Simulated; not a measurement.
# Charge state 0 of Ag_Sr in SrO (Fm-3m), part 2 of 2

How does the lattice of SrO (Fm-3m) respond to Ag_Sr at charge 0, and which states lie at the filling edge? The model is a cell of 54 host atoms with 1 Sr taken out and 1 Ag put in.

Plane-wave PAW DFT, r2SCAN; relaxation and single points of a defect supercell.

So far: Set-up; Relaxing the atoms, r2SCAN.

### 3. Single point

Level of this step: plane-wave PAW DFT, r2SCAN; single point of a neutral defect supercell on the structure relaxed with r2SCAN; PAW set soft_1.

Defect states can disperse in a cell of this size, so the energy is taken again at a 2×2×2 shifted mesh, on the relaxed structure. This run also reports how far each state near the gap is spread, and the spin density at the nuclei.

The sampling is now a 2×2×2 shifted mesh.

q0_M1.point/input.yaml reads:

```yaml
crystal:
  checkpoint: "../q0_M1.relax.run"
  host: checkpoint
basis:
  ecutwfc: 500
  xc_grid: 2
hamiltonian:
  xc: r2scan
  pseudopotentials: { kind: paw, paw: { folder: soft_1 } }
kpoints:
  mp_grid: { grid: [2, 2, 2], shift: [0.5, 0.5, 0.5] }
magnetization:
  spin_polarized: true
  initial_magnetization: 1
  spin_locking: { lock_magnetization: hard }
scf:
  occupations: { method: fermi_dirac, width: 0.01 }
  max_iter: 100
output:
  forces: true
  eigenvalues: true
  charged_corrections:
    epsilon: 3.86
    static_epsilon: 21.43
    defect_position: [0.5, 0.5, 0.5]
  eigenstates: { localisation: true }
  populations: true
  efg: {}
checkpoint:
  read: "../q0_M1.relax.run"
  write: "../q0_M1.point.run"
  compress: false
  write_wavefunctions: false
  write_every: 100000
```

Command:

```console
> dft run input.yaml --threads 4 --pin off --max-ram 15073MiB --backend cpu --events-out ev --progress --plain --runs-dir out
```

Numbers of over 12 decimals in the logs are rounded to 6 here.

Log:

```text
[...]
crystal.checkpoint: the structure is that of <dir>, a `relax` run, at its step 9: its result, under r2scan at a charge of 0 e; 54 atoms read, 0 with a starting moment; crystal.structure_sha256 for this input is
Sr, Ag: output.efg is read without spin–orbit coupling, which moves field gradients at and beside such atoms by some per cent and up to a factor of two; PAW files take it under magnetization.noncollinear and magnetization.spin_orbit
[...]
Crystal: 54 atoms, lattice volume = 927.516 Å³
Basis set: ecut = 500 eV, 23505 PW (Γ), exchange–correlation on 160×160×160 points (8 copies of the dense FFT grid, shifted against one another)
Bands: 275, of which v1, the nominal top of the filled ones, is band 221 counted from 1 (220 counted from 0)
Symmetry: 1 space group operations
[...]
k-points: 4 of 8 (time reversal used)
[...]
Stability of the state it starts from, as read at its close in the collinear treatment: not read, because the mixer in use, unlike msr1, does not test its closes by its own steps (another_mixer); its run was given moments
Starting moments: Σ|m| = 1 μB on 54 of 54 sites; this step starts from the density that it was given
[...]
SCF iter   1: F=—  HF=-115473.555463 eV  |F-HF|=—  |Δ(HF+E_count)|=         —  Δρ=4.09e-4 (↑2.68e-4 ↓4.09e-4)  dr2=3.03e-3  dr2_τ=4.11e-5  dr2_m=2.13e-4  M=1.000 μB ∫|m|=1.248 μB  β_m=1.20  ethr=3.20e-7  ⟨swp⟩=12.8  Hψ=21719  notcnv=0  defer=33
eigensolver tolerance schedule calibrated: the retry pair's looser diagonalisation under-reported the residual by θ = 0.53 (0.13/decade); [...]
[...]
SCF iter   2: F=—  HF=-115473.555031 eV  |F-HF|=—  |Δ(HF+E_count)|=   4.32e-4  Δρ=1.62e-4 (↑1.54e-4 ↓1.62e-4)  dr2=5.44e-4  dr2_τ=1.10e-5  dr2_m=1.48e-6  M=1.000 μB ∫|m|=1.248 μB  β_m=1.20  ethr=3.20e-7  ⟨swp⟩=2.6  Hψ=3929  notcnv=0  defer=16  κ⁻¹=1.0e0(r=1)
[...]
SCF iter   8: F=-115473.556776 eV  HF=-115473.556776 eV  |F-HF|=3.49e-10  |Δ(HF+E_count)|=   1.27e-7  Δρ=1.02e-6 (↑8.85e-7 ↓1.02e-6)  dr2=2.28e-8  dr2_τ=4.56e-10  dr2_m=6.30e-10  M=1.000 μB ∫|m|=1.248 μB  ethr=1.26e-11  ⟨swp⟩=9.1  Hψ=10557  notcnv=0
SCF 1 converged in 8 iterations: F = -115473.556776 eV  dr2 = 2.28e-8
[...]
this state was not tested for a lower state beside it, because the mixer in use, unlike msr1, does not test its closes by its own steps (another_mixer; see scf.mixing.algorithm and scf.lower_state_search)
SCF converged after 8 iterations
Magnetization: 1.0000 μB (221.0000 up, 220.0000 down)
Absolute magnetization: 1.2443 μB (∫|ρ↑−ρ↓|, with the PAW one-centre terms)
[...]
Per-site moments (μB) at R_I (Å): [(-1.422782717748674e-5, 1.063757), (0.021516, 1.057312), (-1.4722378076441274e-5, 1.063080), [... 51 left out ...]
Free energy (F): -115473.556776 eV
[...]
Internal energy: -115473.556776 eV  (E = F + TS)
E sigma→0 (E₀):  -115473.556776 eV
Fermi energy:    8.022219 (↑ 9.586936, ↓ 8.022219) eV
[...]
--- Forces (eV/Å), atoms counted from 1 ---
  atom   1  Sr    -0.00311608     0.00229146     0.00256106
  atom   2  O     -0.00122223    -0.00376377     0.00652775
  [... 18 atoms left out ...]
  atom  21  Sr     0.00194685     0.00473872    -0.00500494
  [... 5 atoms left out ...]
  atom  27  Ag    -0.00004668     0.00252053     0.00446420
  [... 2 atoms left out ...]
  atom  30  O      0.00452441     0.00397766     0.00835043
  [... 3 atoms left out ...]
  atom  34  O      0.00907676    -0.00179220    -0.00524017
  [... 1 atom left out ...]
  atom  36  O      0.00355275    -0.00992898     0.00387971
  [... 2 atoms left out ...]
  atom  39  Sr     0.00786446     0.00054897     0.00110104
  [... 3 atoms left out ...]
  atom  43  Sr    -0.00198305    -0.00098003    -0.00176170
  [... 2 atoms left out ...]
  atom  46  O     -0.00339892     0.01057493     0.00224575
  [... 1 atom left out ...]
  atom  48  O     -0.01417535     0.00022943     0.00677334
  [... 3 atoms left out ...]
  atom  52  O     -0.00300092    -0.00330720    -0.01226906
  [... 2 atoms left out ...]
  max |Σ_I F_I| component: 8.98e-3 eV/Å
--- PAW observables at the nuclei: V_zz in 10²¹ V/m², potentials from the cell's mean, atoms counted from 1 ---
  [... 40 lines on atoms farther from the defect left out ...]
  atom  21  Sr V_zz =    +1.939702   η = 0.3506   by run symmetry: allowed
            electrostatic potential = -5511.172289 V   contact ρ = 414135.830926 e/Å³   contact ρ_s (e/Å³): all electrons -0.059868, valence -0.056875
  [... 10 lines on atoms farther from the defect left out ...]
  atom  27  Ag V_zz =    +8.388196   η = 0.0309   by run symmetry: allowed
[...]
atom  30  O  V_zz =   +10.428913   η = 0.0006   by run symmetry: allowed
[...]
atom  34  O  V_zz =    +4.399170   η = 0.0741   by run symmetry: allowed
[...]
atom  36  O  V_zz =    +4.542479   η = 0.0678   by run symmetry: allowed
[...]
atom  39  Sr V_zz =    -0.660631   η = 0.4893   by run symmetry: allowed
[...]
atom  43  Sr V_zz =    +1.925511   η = 0.3478   by run symmetry: allowed
[...]
atom  46  O  V_zz =    +4.533834   η = 0.0682   by run symmetry: allowed
[...]
atom  48  O  V_zz =    +4.403287   η = 0.0658   by run symmetry: allowed
[...]
atom  52  O  V_zz =   +10.428047   η = 0.0007   by run symmetry: allowed
[...]
--- Band table (eV; the first three rows and the last of 8) ---
[...]
[... further k-points left out ...]
--- Löwdin populations: 54 sites ---
  site symbol       q [e]    m [muB]
     0     Sr      8.3333    -0.0001
     1      O      7.3660     0.0226
  [... 18 atoms left out ...]
    20     Sr      8.3294    -0.0014
  [... 5 atoms left out ...]
    26     Ag     18.2320     0.2463
  [... 2 atoms left out ...]
    29      O      7.2162     0.2179
  [... 3 atoms left out ...]
    33      O      7.3107     0.0836
  [... 1 atom left out ...]
    35      O      7.3082     0.0879
  [... 2 atoms left out ...]
    38     Sr      8.3312    -0.0012
  [... 3 atoms left out ...]
    42     Sr      8.3293    -0.0014
  [... 2 atoms left out ...]
    45      O      7.3084     0.0877
  [... 1 atom left out ...]
    47      O      7.3104     0.0841
  [... 3 atoms left out ...]
    51      O      7.2167     0.2174
  [... 2 atoms left out ...]
  spilling = 0.017280 (of n_electrons = 441.000000)
```

It took 5 min on 4 threads of Arm Neoverse V1, shared host; peak memory 6.6 GiB; 18 min of CPU time.

The column dr2 measures how far the density is from self-consistency, as an energy; F and HF (Harris–Foulkes) agree once it is small.

Under r2SCAN at a 2×2×2 shifted mesh the largest force component on this structure is 0.02 eV/Å.

From eigenstates.tsv, first k-point; energies on the run's zero. The participation number counts the atoms that a state is spread over, of 54; bands count from 0.

```tsv
spin	band	energy (eV)	occupation	participation	largest share on	share
down	214	7.327	1.00	20.5	O6	0.09
down	215	7.339	1.00	19.9	O32	0.09
down	216	7.344	1.00	20.4	O6	0.10
down	217	7.418	1.00	24.8	O6	0.07
down	218	7.429	1.00	22.6	O44	0.07
down	219	7.822	1.00	6.6	Ag27	0.19
down	220	8.229	0.00	6.0	Ag27	0.30
down	221	11.871	0.00	35.8	Ag27	0.10
down	222	11.872	0.00	49.1	Sr39	0.03
down	223	11.882	0.00	44.4	Ag27	0.07
down	224	11.899	0.00	45.6	Sr1	0.03
up	215	7.332	1.00	21.2	O6	0.07
up	216	7.332	1.00	20.8	O32	0.07
up	217	7.402	1.00	25.7	O28	0.05
up	218	7.418	1.00	21.8	O44	0.07
up	219	7.521	1.00	8.0	Ag27	0.22
up	220	7.539	1.00	7.6	O48	0.19
up	221	11.788	0.00	14.6	Ag27	0.22
up	222	11.871	0.00	48.0	Sr39	0.03
up	223	11.875	0.00	47.8	Sr5	0.03
up	224	11.898	0.00	45.0	Sr1	0.03
up	225	12.349	0.00	45.5	Sr5	0.04
```

Under r2SCAN at the first k-point of a 2×2×2 shifted mesh, the highest filled state is spin down, spread over 7 of 54 atoms, and the lowest empty one, 0.41 eV above it, is spin down, spread over 6 of 54 atoms.

Löwdin populations of the atoms near the centre, and their excess over far atoms of the same element, which can also hold differences between inequivalent host sites (the log counts sites from 0):

```tsv
atom	distance from the centre (Å)	electrons	excess
Ag27	0.01	18.232	-
O52	2.37	7.217	-0.157
O30	2.37	7.216	-0.158
O46	2.67	7.308	-0.065
O48	2.68	7.310	-0.063
O36	2.68	7.308	-0.066
O34	2.69	7.311	-0.063
Sr39	3.61	8.331	0.000
```

The largest moments in the atoms' spheres: Ag27 0.30, O30 0.20, O52 0.20, O36 0.08, O46 0.08, O48 0.08 μB.

Isotropic hyperfine couplings from the contact spin densities (Fermi contact term with core polarisation, no dipolar part), the largest:

```tsv
atom	isotope	distance from the centre (Å)	contact spin density (e/Å³)	A (MHz)
Ag27	107Ag	0.01	-3.46	93.3
O30	17O	2.37	0.412	-37.0
O52	17O	2.37	0.411	-36.9
O36	17O	2.68	0.120	-10.7
O46	17O	2.67	0.119	-10.7
O48	17O	2.68	0.112	-10.1
O34	17O	2.69	0.112	-10.1
O2	17O	7.74	0.0344	-3.1
Sr5	87Sr	5.16	0.0821	-2.4
Sr49	87Sr	5.16	0.0798	-2.3
```

From the caveats of place-levels on the r2SCAN run of this state at a 2×2×2 shifted mesh, each cut to its opening words:

- charge 0 (1 μB): its alignment with the host at atomic sites is doubtful: the cell is too small to show whether the defect's potential has decayed: take a larger one
- charge 0 (1 μB): flagged: stability check not made

### 4. Results

```
charge                                                                 : 0
total moment                                                           : 1.00 μB, locked in the input
energy gained in the first finished relaxation of this state as set up : 0.55 eV, from the randomly displaced start
largest displacement from the ideal sites                              : 0.21 Å
neighbours of Ag27                                                     : O 2.37, O 2.37, O 2.68, O 2.68, O 2.68, O 2.68 Å
move of Ag27 off its site                                              : 0.00 Å
highest filled state at the first k-point                              : spin down, spread over 7 of 54 atoms
lowest empty state at the first k-point                                : 0.41 eV above it, spin down, spread over 6 of 54 atoms
largest moment in an atom's sphere                                     : 0.30 μB on Ag27
largest contact hyperfine coupling                                     : 93 MHz (107Ag, Ag27)
```

What this shows: At charge 0 the cell relaxes by 0.55 eV from its start (a figure that depends in part on that start) in its first finished relaxation; after the last one (r2SCAN) atoms stand up to 0.21 Å from the ideal sites; at the first k-point the highest filled state is spread over 7 of 54 atoms and the lowest empty one lies 0.41 eV above it. place-levels (r2SCAN) holds charge 0 at 1 μB, and puts (+1/0) at 0.27 eV and (0/−1) at 0.63 eV above the valence top, with a gap of 3.80 eV. The energy fell by 0.553 eV from the randomly displaced start; against the sites as typed, O52 ends farthest off, by 0.21 Å, once the mean shift is taken out. Keep in mind: r2SCAN makes the gap too small and tends to spread out bound carriers; spin–orbit coupling, which can matter with heavy atoms, is left out.

[Logs are printed without paths, hosts, clocks, repeated set-up lines and the standing remarks that a program may print on its own settings, such as how far it seeks lower states.]

[Hosts, paths, dates, database ids (printed as entryN), source tags and the programs' standing remarks are cut or masked in the printed files.]

[A defect's name tells the site on which it was built; relaxed atoms can leave that site.]

[For some hosts the program warned that the k-mesh of the response run may be too coarse for force constants and the static dielectric constant; such warnings are not shown here.]
